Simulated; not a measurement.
# Charge state −2 of N_F in LiF (Fm-3m), part 2 of 2

Aim: the structure, spin and electronic states of N_F in LiF (Fm-3m) with charge −2. The model is a cell of 54 host atoms with 1 F taken out and 1 N put in.

Plane-wave PAW DFT, PBEsol; relaxation and single points of a defect supercell at fixed charge in a uniform background.

So far: The structure; Relaxation, PBEsol.

### 3. Single point

Level of this step: plane-wave PAW DFT, PBEsol; single point of a charged defect supercell on the structure relaxed with PBEsol; PAW set soft_1.

Defect states can disperse in a cell of this size, so the energy is taken again at a 2×2×2 shifted mesh, on the relaxed structure. This run also reports how far each state near the gap is spread.

The sampling is now a 2×2×2 shifted mesh.

Contents of qm2.point/input.yaml:

```yaml
crystal:
  checkpoint: "../qm2.relax.run"
  host: checkpoint
total_charge: -2
basis:
  ecutwfc: 420
  xc_grid: 2
hamiltonian:
  xc: pbesol
  pseudopotentials: { kind: paw, paw: { folder: soft_1 }, xc_functional: pbe }
kpoints:
  mp_grid: { grid: [2, 2, 2], shift: [0.5, 0.5, 0.5] }
scf:
  occupations: { method: fermi_dirac, width: 0.01 }
  max_iter: 60
output:
  forces: true
  eigenvalues: true
  charged_corrections:
    epsilon: 2.09
    static_epsilon: 9.46
    defect_position: [0.5, 0.5, 0.5]
  eigenstates: { localisation: true }
  populations: true
checkpoint:
  read: "../qm2.relax.run"
  write: "../qm2.point.run"
  compress: false
  write_wavefunctions: false
  write_every: 100000
```

The run is started by

```
> dft run input.yaml --threads 4 --pin off --max-ram 7536MiB --backend cpu --events-out ev --progress --plain --runs-dir out
```

Numbers of over 12 decimals in the logs are rounded to 6 here.

What it wrote:

```text
[...]
crystal.checkpoint: the structure is that of <dir>, a `relax` run, at its step 5: its result, under pbesol at a charge of -2 e; 54 atoms read, 0 with a starting moment; crystal.structure_sha256 for this input is
[...]
Crystal: 54 atoms, lattice volume = 434.138 Å³
Basis set: ecut = 420 eV, 8441 PW (Γ), exchange–correlation on 120×120×120 points (8 copies of the dense FFT grid, shifted against one another)
Bands: 189, of which v1, the nominal top of the filled ones, is band 135 counted from 1 (134 counted from 0)
Symmetry: 1 space group operations
[...]
k-points: 4 of 8 (time reversal used)
[...]
SCF iter   6: F=-26737.279840 eV  HF=-26737.279840 eV  |F-HF|=7.58e-9  |Δ(HF+E_count)|=   7.83e-8  Δρ=1.52e-6  dr2=1.40e-8  ethr=3.70e-11  ⟨swp⟩=14.0  Hψ=3711  notcnv=0
SCF 1 converged in 6 iterations: F = -26737.279840 eV  dr2 = 1.40e-8
[...]
SCF converged after 6 iterations
Free energy (F): -26737.279840 eV
[...]
Internal energy: -26737.279840 eV  (E = F + TS)
E sigma→0 (E₀):  -26737.279840 eV
Fermi energy:    8.468253 eV
[...]
--- Forces (eV/Å), atoms counted from 1 ---
  atom   1  Li     0.00022623     0.00076826    -0.00065832
  atom   2  F      0.00076951     0.00071403     0.00299870
  [... 7 atoms left out ...]
  atom  10  F      0.00169255     0.01014534     0.01090329
  [... 11 atoms left out ...]
  atom  22  F      0.01361945     0.00202887     0.01213112
  [... 3 atoms left out ...]
  atom  26  F      0.01138610     0.00974893     0.00198264
  [... 1 atom left out ...]
  atom  28  N      0.00099163     0.00033105     0.00144986
  atom  29  Li    -0.00660184    -0.00612971    -0.03087337
  [... 3 atoms left out ...]
  atom  33  Li    -0.00244420    -0.02735546    -0.00595723
  [... 1 atom left out ...]
  atom  35  Li     0.02963885     0.00178042     0.00073455
  [... 9 atoms left out ...]
  atom  45  Li    -0.02965834    -0.00155044    -0.00227045
  [... 1 atom left out ...]
  atom  47  Li     0.00281514     0.02728711    -0.00013354
  [... 3 atoms left out ...]
  atom  51  Li     0.00317919     0.00564324     0.02869692
  [... 3 atoms left out ...]
  max |Σ_I F_I| component: 1.41e-6 eV/Å
--- Charged-cell corrections in eV (Makov–Payne, q = -2.000 e, ε = 2.090 of the electrons, 9.460 with the ions) ---
[...]
E_corr1          = +5.256127  (monopole, q²α_M/2εL)
  F Makov-Payne    = n/a  (the rows are of the electrons' constant alone; dft place-levels tells what screens the charge)
[...]
--- Band table (eV) ---
[...]
[... further k-points left out ...]
--- Löwdin populations: 54 sites ---
  site symbol       q [e]
     0     Li      2.2293
     1      F      7.7259
  [... 7 atoms left out ...]
     9      F      7.7269
  [... 11 atoms left out ...]
    21      F      7.7270
  [... 3 atoms left out ...]
    25      F      7.7269
  [... 1 atom left out ...]
    27      N      6.8685
    28     Li      2.2691
  [... 3 atoms left out ...]
    32     Li      2.2691
  [... 1 atom left out ...]
    34     Li      2.2691
  [... 9 atoms left out ...]
    44     Li      2.2692
  [... 1 atom left out ...]
    46     Li      2.2691
  [... 3 atoms left out ...]
    50     Li      2.2692
  [... 3 atoms left out ...]
  spilling = 0.006962 (of n_electrons = 270.000000)
```

Elapsed: 29 s, on 4 threads of Arm Neoverse V1, shared host; peak memory 1.8 GiB; 1.7 min of CPU time.

Under PBEsol at a 2×2×2 shifted mesh the largest force component on this structure is 0.03 eV/Å.

From eigenstates.tsv, first k-point; energies on the run's zero. The participation number counts the atoms that a state is spread over, of 54; bands count from 0.

| spin | band | energy (eV) | occupation | participation | largest share on | share |
| --- | --- | --- | --- | --- | --- | --- |
| both | 129 | 0.796 | 2.00 | 13.0 | F44 | 0.11 |
| both | 130 | 0.813 | 2.00 | 15.1 | F26 | 0.13 |
| both | 131 | 0.814 | 2.00 | 14.7 | F10 | 0.12 |
| both | 132 | 6.781 | 2.00 | 2.6 | N28 | 0.61 |
| both | 133 | 6.825 | 2.00 | 2.5 | N28 | 0.62 |
| both | 134 | 6.825 | 2.00 | 2.5 | N28 | 0.62 |
| both | 135 | 10.103 | 0.00 | 50.4 | Li1 | 0.03 |
| both | 136 | 11.149 | 0.00 | 50.0 | Li1 | 0.03 |
| both | 137 | 11.583 | 0.00 | 40.1 | F14 | 0.05 |
| both | 138 | 11.583 | 0.00 | 40.0 | F6 | 0.06 |
| both | 139 | 11.588 | 0.00 | 46.9 | F54 | 0.04 |

Under PBEsol at the first k-point of a 2×2×2 shifted mesh, the highest filled state is spread over 3 of 54 atoms, and the lowest empty one, 3.28 eV above it, is spread over 50 of 54 atoms.

Löwdin populations of the atoms near the centre, and their excess over far atoms of the same element, which can also hold differences between inequivalent host sites (the log counts sites from 0):

| atom | distance from the centre (Å) | electrons | excess |
| --- | --- | --- | --- |
| N28 | 0.00 | 6.869 | - |
| Li33 | 1.83 | 2.269 | 0.042 |
| Li29 | 1.83 | 2.269 | 0.042 |
| Li45 | 1.83 | 2.269 | 0.042 |
| Li35 | 1.83 | 2.269 | 0.042 |
| Li51 | 1.83 | 2.269 | 0.042 |
| Li47 | 1.83 | 2.269 | 0.042 |
| F10 | 2.95 | 7.727 | 0.003 |

From the caveats of place-levels on the PBEsol run of this state at a 2×2×2 shifted mesh, each cut to its opening words:

- charge −2: it parts from the run that its charge is read beside by 2 carriers, of which the mean alone is read, by its potential at epsilon 2.09, taken for that of held [...]
- charge −2: its alignment with the host at atomic sites is doubtful: the cell is too small to show whether the defect's potential has decayed: take a larger one

### 4. Results

```yaml
charge: −2
total_moment: none, the run has no spin polarisation
energy_gained_in_the_first_finished_relaxation_of_this_state_as_set_up: 3.09 eV, from the randomly displaced start
largest_displacement_from_the_ideal_sites: 0.17 Å
neighbours_of_n28: Li 1.83, Li 1.83, Li 1.83, Li 1.83, Li 1.83, Li 1.83 Å
correction_by_place_levels_image_charge_and_alignment_pbesol: 1.27 eV
move_of_n28_off_its_site: 0.00 Å
highest_filled_state_at_the_first_k_point: spread over 3 of 54 atoms
lowest_empty_state_at_the_first_k_point: 3.28 eV above it, spread over 50 of 54 atoms
```

In words: At charge −2 the cell relaxes by 3.09 eV from its start (a figure that depends in part on that start) in its first finished relaxation; after the last one (PBEsol) atoms stand up to 0.17 Å from the ideal sites; at the first k-point the highest filled state is spread over 3 of 54 atoms and the lowest empty one lies 3.28 eV above it. place-levels (PBEsol) holds charge −2 at 0 μB, and puts (−1/−2) at 6.40 eV above the valence top, with a gap of 9.06 eV. The energy fell by 3.094 eV from the randomly displaced start; against the sites as typed, Li29 ends farthest off, by 0.17 Å, once the mean shift is taken out. Against a neutral run at the same places, place-levels reads the difference in charge as narrow (0.91 Å where it is widest against the cell, wide from 1.20 Å); the carrier so read can be that of either run. What this leaves open: the images are only 8.5 Å apart; PBEsol makes the gap too small and tends to spread out bound carriers.

[Logs are printed without paths, hosts, clocks, repeated set-up lines and the standing remarks that a program may print on its own settings, such as how far it seeks lower states.]

[Hosts, paths, dates, database ids (printed as entryN), source tags and the programs' standing remarks are cut or masked in the printed files.]

[A defect's name tells the site on which it was built; relaxed atoms can leave that site.]

[For some hosts the program warned that the k-mesh of the response run may be too coarse for force constants and the static dielectric constant; such warnings are not shown here.]
